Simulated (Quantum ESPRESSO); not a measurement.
# BP (F-43m): potentials for phonons

Wanted: the same phonon run on BP (F-43m) at several levels.

Main program and level: Quantum ESPRESSO 7.5; DFT LDA, scalar-relativistic, plane waves, PseudoDojo norm-conserving pseudopotentials.

**What experiment says.**

For BP, zinc blende (metal-flux-grown single crystal, 100 K), “Thermal expansion coefficients of high thermal conducting BAs and BP materials” (2019, arxiv:1906.04101) gives, by single-crystal XRD (Mo K-alpha): lattice constant a (cubic a at 100 K) 4.5383 ± 0.0008 Å.

For BP, zinc blende (synthetic BP; powder or crystal not specified, 300 K), “Boron phosphide under pressure: in situ study by Raman scattering and X-ray diffraction” (2015, arxiv:1505.05714) gives, by Raman scattering, 514.5 nm, backscattering: Raman mode (TO at Gamma (T2), ambient spectrum) 794 cm⁻¹ [very weak band; the pressure fit in the same paper quotes about 797 cm-1].

### 1. Set-up

It takes space group F-43m (No. 216, cubic). Conventional cell: a = 4.538 Å, b = 4.538 Å, c = 4.538 Å, α = 90.00°, β = 90.00°, γ = 90.00°. Nearest to B lie 4 P at 1.97 Å. P has 4 B at 1.97 Å nearest. Farther neighbours are not listed.

### 2. A probe with smearing

A cheap run with smearing and empty bands tells whether the crystal has a gap, which decides between fixed occupations and smearing later on.

File probe.in:

```
 &control
    calculation='scf',
    prefix='x',
    outdir='./tmp',
    pseudo_dir='./pseudo',
    tprnfor=.true.,
    tstress=.true.,
    verbosity='high',
 /
 &system
    ibrav=0,
    nat=2,
    ntyp=2,
    ecutwfc=76.0,
    occupations='smearing',
    smearing='gaussian',
    degauss=0.01,
 /
 &electrons
    conv_thr=1.0d-07,
    mixing_beta=0.7,
    electron_maxstep=100,
 /
ATOMIC_SPECIES
 B      10.8100  B.upf
 P      30.9738  P.upf
CELL_PARAMETERS angstrom
    -2.269000000    0.000000000    2.269000000
     0.000000000    2.269000000    2.269000000
    -2.269000000    2.269000000    0.000000000
ATOMIC_POSITIONS crystal
 B      0.000000000   0.000000000   0.000000000
 P      0.250000000   0.250000000   0.250000000
K_POINTS automatic
 6 6 6 0 0 0
```

Command:

```
OMP_NUM_THREADS=1 mpirun -n 4 pw.x -nk 4 -in probe.in > probe.out
```

Log:

```text
[banners, grids, parts of the stress and lines that vanish by symmetry left out]
Program PWSCF v.7.5
     Message from routine setup:
     using ibrav=0 with symmetry is DISCOURAGED, use correct ibrav instead
[...]
kinetic-energy cutoff     =      76.0000  Ry
     charge density cutoff     =     304.0000  Ry
     scf convergence threshold =      1.0E-07
[...]
Exchange-correlation= SLA  PW   NOGX NOGC
                           (   1   4   0   0   0   0   0)
[...]
24 Sym. Ops. (no inversion) found
[...]
(     0          1          0      )
                  (     0          0          1      )
[...]
(  0.0000000  1.0000000  0.0000000 )
                  ( -0.0000000 -0.0000000  1.0000000 )
[...]
(     1          0         -1      )
                  (     0          0         -1      )
[...]
(  0.0000000  1.0000000  0.0000000 )
[...]
(    -1          0          1      )
                  (    -1          0          0      )
[...]
( -0.0000000 -0.0000000  1.0000000 )
                  (  0.0000000 -1.0000000 -0.0000000 )
[...]
number of k points=    16  Gaussian smearing, width (Ry)=  0.0100
[...]
End of self-consistent calculation
[...]
the Fermi energy is     9.6465 ev
!    total energy              =     -19.88979683 Ry
[...]
convergence has been achieved in   6 iterations
[...]
atom    1 type  1   force =    -0.00000000   -0.00000000    0.00000000
     atom    2 type  2   force =     0.00000000    0.00000000   -0.00000000
[...]
Total force =     0.000000     Total SCF correction =     0.000000
[...]
total   stress  (Ry/bohr**3)                   (kbar)     P=      -54.66
[...]
XML data file, charge density, pseudopotentials, collected wavefunctions

   JOB DONE.
```

Elapsed: 1.7 s, on 4 MPI ranks of Arm Neoverse V1, shared host.

This step gave:

| Item | Value |
| --- | --- |
| volume per atom | 11.68 Å³ |
| pressure | -5.466 GPa |
| gap on the k-mesh | 1.315 eV |

A gap of 1.3 eV opens on this mesh, so the crystal is taken as an insulator; the start stands at -5.5 GPa.

### 3. Relaxation

Frequencies change by per cents with a per cent of volume, so the structure is first brought to rest at this level of theory.

File relax.in:

```
 &control
    calculation='vc-relax',
    prefix='x',
    outdir='./tmp',
    pseudo_dir='./pseudo',
    tprnfor=.true.,
    tstress=.true.,
    forc_conv_thr=2.0d-05,
    etot_conv_thr=1.0d-07,
    nstep=40,
 /
 &system
    ibrav=0,
    nat=2,
    ntyp=2,
    ecutwfc=76.0,
    occupations='fixed',
    nbnd=6,
 /
 &electrons
    conv_thr=1.0d-11,
    mixing_beta=0.7,
    electron_maxstep=100,
 /
 &ions
 /
 &cell
    press_conv_thr=0.2,
 /
ATOMIC_SPECIES
 B      10.8100  B.upf
 P      30.9738  P.upf
CELL_PARAMETERS angstrom
    -2.269000000    0.000000000    2.269000000
     0.000000000    2.269000000    2.269000000
    -2.269000000    2.269000000    0.000000000
ATOMIC_POSITIONS crystal
 B      0.000000000   0.000000000   0.000000000
 P      0.250000000   0.250000000   0.250000000
K_POINTS automatic
 12 12 12 0 0 0
```

Command:

```
OMP_NUM_THREADS=1 mpirun -n 4 pw.x -nk 4 -in relax.in > relax.out
```

Log:

```text
[banners, grids, parts of the stress and lines that vanish by symmetry left out]
[banner, memory and clock lines left out]
Program PWSCF v.7.5

[...]
kinetic-energy cutoff     =      76.0000  Ry
     charge density cutoff     =     304.0000  Ry
     scf convergence threshold =      1.0E-11
[...]
energy convergence thresh.=      1.0E-07
     force convergence thresh. =      2.0E-05
     press convergence thresh. =      2.0E-01
     Exchange-correlation= SLA  PW   NOGX NOGC
                           (   1   4   0   0   0   0   0)
[...]
24 Sym. Ops. (no inversion) found
[...]
number of k points=    72
[...]
c_bands:  1 eigenvalues not converged
[...]
End of self-consistent calculation
[...]
highest occupied, lowest unoccupied level (ev):     9.0220   10.2201
!    total energy              =     -19.89108219 Ry
[...]
convergence has been achieved in  10 iterations
[...]
atom    1 type  1   force =     0.00000000    0.00000000    0.00000000
     atom    2 type  2   force =    -0.00000000   -0.00000000    0.00000000
     Total force =     0.000000     Total SCF correction =     0.000000
[...]
total   stress  (Ry/bohr**3)                   (kbar)     P=      -55.94
[...]
number of bfgs steps    =   0
[...]
CELL_PARAMETERS (angstrom)
[...]
ATOMIC_POSITIONS (crystal)
B               -0.0000000000        0.0000000000       -0.0000000000
P                0.2500000000        0.2500000000        0.2500000000
[...]
New effective cutoffs (rho, wfc):  308.61   77.46
[...]
End of self-consistent calculation
[...]
highest occupied, lowest unoccupied level (ev):     9.4119   10.5755
!    total energy              =     -19.89208652 Ry
[...]
convergence has been achieved in   7 iterations
[...]
atom    1 type  1   force =    -0.00000000    0.00000000   -0.00000000
     atom    2 type  2   force =     0.00000000   -0.00000000    0.00000000
     Total force =     0.000000     Total SCF correction =     0.000000
[...]
total   stress  (Ry/bohr**3)                   (kbar)     P=       -9.32
[...]
number of bfgs steps    =   1
[...]
CELL_PARAMETERS (angstrom)
[...]
ATOMIC_POSITIONS (crystal)
B               -0.0000000000        0.0000000000        0.0000000000
P                0.2500000000        0.2500000000        0.2500000000
[...]
New effective cutoffs (rho, wfc):  309.77   77.75
[...]
End of self-consistent calculation
[...]
highest occupied, lowest unoccupied level (ev):     9.4894   10.6462
!    total energy              =     -19.89211257 Ry
[...]
convergence has been achieved in   8 iterations
[...]
atom    1 type  1   force =     0.00000000    0.00000000    0.00000000
     atom    2 type  2   force =    -0.00000000   -0.00000000   -0.00000000
     Total force =     0.000000     Total SCF correction =     0.000000
[...]
total   stress  (Ry/bohr**3)                   (kbar)     P=        0.45
[...]
number of bfgs steps    =   2
[...]
CELL_PARAMETERS (angstrom)
[...]
ATOMIC_POSITIONS (crystal)
B                0.0000000000        0.0000000000       -0.0000000000
P                0.2500000000        0.2500000000        0.2500000000
[...]
New effective cutoffs (rho, wfc):  309.72   77.73
[...]
End of self-consistent calculation
[...]
highest occupied, lowest unoccupied level (ev):     9.4859   10.6430
!    total energy              =     -19.89211263 Ry
[...]
convergence has been achieved in   6 iterations
[...]
atom    1 type  1   force =    -0.00000000   -0.00000000    0.00000000
     atom    2 type  2   force =    -0.00000000    0.00000000   -0.00000000
     Total force =     0.000000     Total SCF correction =     0.000000
[...]
total   stress  (Ry/bohr**3)                   (kbar)     P=       -0.00
[...]
bfgs converged in   4 scf cycles and   3 bfgs steps
[...]
End of BFGS Geometry Optimization
     Final enthalpy           =     -19.8921126345 Ry
     File ./tmp/x.bfgs deleted, as requested
[...]
CELL_PARAMETERS (angstrom)
[...]
ATOMIC_POSITIONS (crystal)
B                0.0000000000        0.0000000000       -0.0000000000
P                0.2500000000        0.2500000000        0.2500000000
[...]
Final scf calculation at the relaxed structure.
[...]
kinetic-energy cutoff     =      76.0000  Ry
     charge density cutoff     =     304.0000  Ry
     scf convergence threshold =      1.0E-13
[...]
press convergence thresh. =      2.0E-01
     Exchange-correlation= SLA  PW   NOGX NOGC
                           (   1   4   0   0   0   0   0)
[...]
24 Sym. Ops. (no inversion) found
[...]
number of k points=    72
[...]
c_bands:  1 eigenvalues not converged
     c_bands:  1 eigenvalues not converged
     c_bands:  1 eigenvalues not converged
[...]
c_bands:  1 eigenvalues not converged
[...]
c_bands:  1 eigenvalues not converged
[...]
End of self-consistent calculation
[...]
highest occupied, lowest unoccupied level (ev):     9.4860   10.6430
!    total energy              =     -19.89209604 Ry
[...]
convergence has been achieved in  11 iterations
[...]
atom    1 type  1   force =     0.00000000    0.00000000    0.00000000
     atom    2 type  2   force =     0.00000000    0.00000000    0.00000000
     Total force =     0.000000     Total SCF correction =     0.000000
[...]
total   stress  (Ry/bohr**3)                   (kbar)     P=       -0.14
[...]
XML data file, charge density, pseudopotentials, collected wavefunctions
```

Run time: 20 s. Hardware: 4 MPI ranks.

Relaxation path:

| step | energy less that of the first step (eV) | largest force (eV/Å) | pressure (GPa) | volume (Å³) |
| --- | --- | --- | --- | --- |
| 1 | 0.0000 | 0.0000 | -5.59 | 23.36 |
| 2 | -0.0137 | 0.0000 | -0.93 | 22.70 |
| 3 | -0.0140 | 0.0000 | 0.04 | 22.58 |
| 4 | -0.0140 | 0.0000 | 0.00 | 22.58 |
| 5 | -0.0138 | 0.0000 | -0.01 | 22.58 |

| conventional cell, symmetrised | before | after | change |
| --- | --- | --- | --- |
| a (Å) | 4.538 | 4.487 | -1.1 % |
| b (Å) | 4.538 | 4.487 | -1.1 % |
| c (Å) | 4.538 | 4.487 | -1.1 % |
| volume (Å³/atom) | 11.68 | 11.29 | -3.3 % |

The relaxed structure:

```
CELL_PARAMETERS angstrom
-2.24341 0.00000 2.24341
0.00000 2.24341 2.24341
-2.24341 2.24341 0.00000
ATOMIC_POSITIONS crystal
B 0.00000 0.00000 0.00000
P 0.25000 0.25000 0.25000
```

The last row of the table of steps is pw.x's closing run on a basis chosen anew for the final cell, so its energy can jump.

Numbers from this step:

```
volume per atom   : 11.29 Å³
pressure          : -0.01400 GPa
gap on the k-mesh : 1.157 eV
```

The volume changes by -3.3 % from the cell with which this run began.

### 4. Self-consistent run for the response

The response is built on this ground state, so it is converged far tighter than an energy would need. With a gap, occupations are fixed, which also allows the response to an electric field.

File scf.in:

```
 &control
    calculation='scf',
    prefix='x',
    outdir='./tmp',
    pseudo_dir='./pseudo',
    tprnfor=.true.,
    tstress=.true.,
 /
 &system
    ibrav=0,
    nat=2,
    ntyp=2,
    ecutwfc=76.0,
    occupations='fixed',
    nbnd=6,
 /
 &electrons
    conv_thr=1.0d-12,
    mixing_beta=0.7,
    electron_maxstep=100,
 /
ATOMIC_SPECIES
 B      10.8100  B.upf
 P      30.9738  P.upf
CELL_PARAMETERS angstrom
    -2.243406830    0.000000000    2.243406830
     0.000000000    2.243406830    2.243406830
    -2.243406830    2.243406830    0.000000000
ATOMIC_POSITIONS crystal
 B      0.000000000   0.000000000   0.000000000
 P      0.250000000   0.250000000   0.250000000
K_POINTS automatic
 12 12 12 0 0 0
```

Command:

```
OMP_NUM_THREADS=1 mpirun -n 4 pw.x -nk 4 -in scf.in > scf.out
```

Log:

```text
[banners, grids, parts of the stress and lines that vanish by symmetry left out]
[banner, memory and clock lines left out]
Program PWSCF v.7.5

[...]
kinetic-energy cutoff     =      76.0000  Ry
     charge density cutoff     =     304.0000  Ry
     scf convergence threshold =      1.0E-12
[...]
Exchange-correlation= SLA  PW   NOGX NOGC
                           (   1   4   0   0   0   0   0)
[...]
24 Sym. Ops. (no inversion) found
[...]
number of k points=    72
[...]
c_bands:  1 eigenvalues not converged
[...]
End of self-consistent calculation
[...]
highest occupied, lowest unoccupied level (ev):     9.4860   10.6430
!    total energy              =     -19.89209604 Ry
[...]
convergence has been achieved in  10 iterations
[...]
atom    1 type  1   force =    -0.00000000   -0.00000000   -0.00000000
     atom    2 type  2   force =    -0.00000000    0.00000000    0.00000000
     Total force =     0.000000     Total SCF correction =     0.000000
[...]
total   stress  (Ry/bohr**3)                   (kbar)     P=       -0.14
[...]
XML data file, charge density, pseudopotentials, collected wavefunctions
```

It took 5.3 s on 4 MPI ranks.

The cell stands at -0.014 GPa, close enough for phonons.

(Continued in part 2 of 3.)

[Host names and launcher messages were left out of these logs when they were recorded.]

[Logs are printed without paths, hosts, clocks, repeated set-up lines and the standing remarks that a program may print on its own settings, such as how far it seeks lower states.]

[Hosts, paths, dates, database ids (printed as entryN), source tags and the programs' standing remarks are cut or masked in the printed files.]
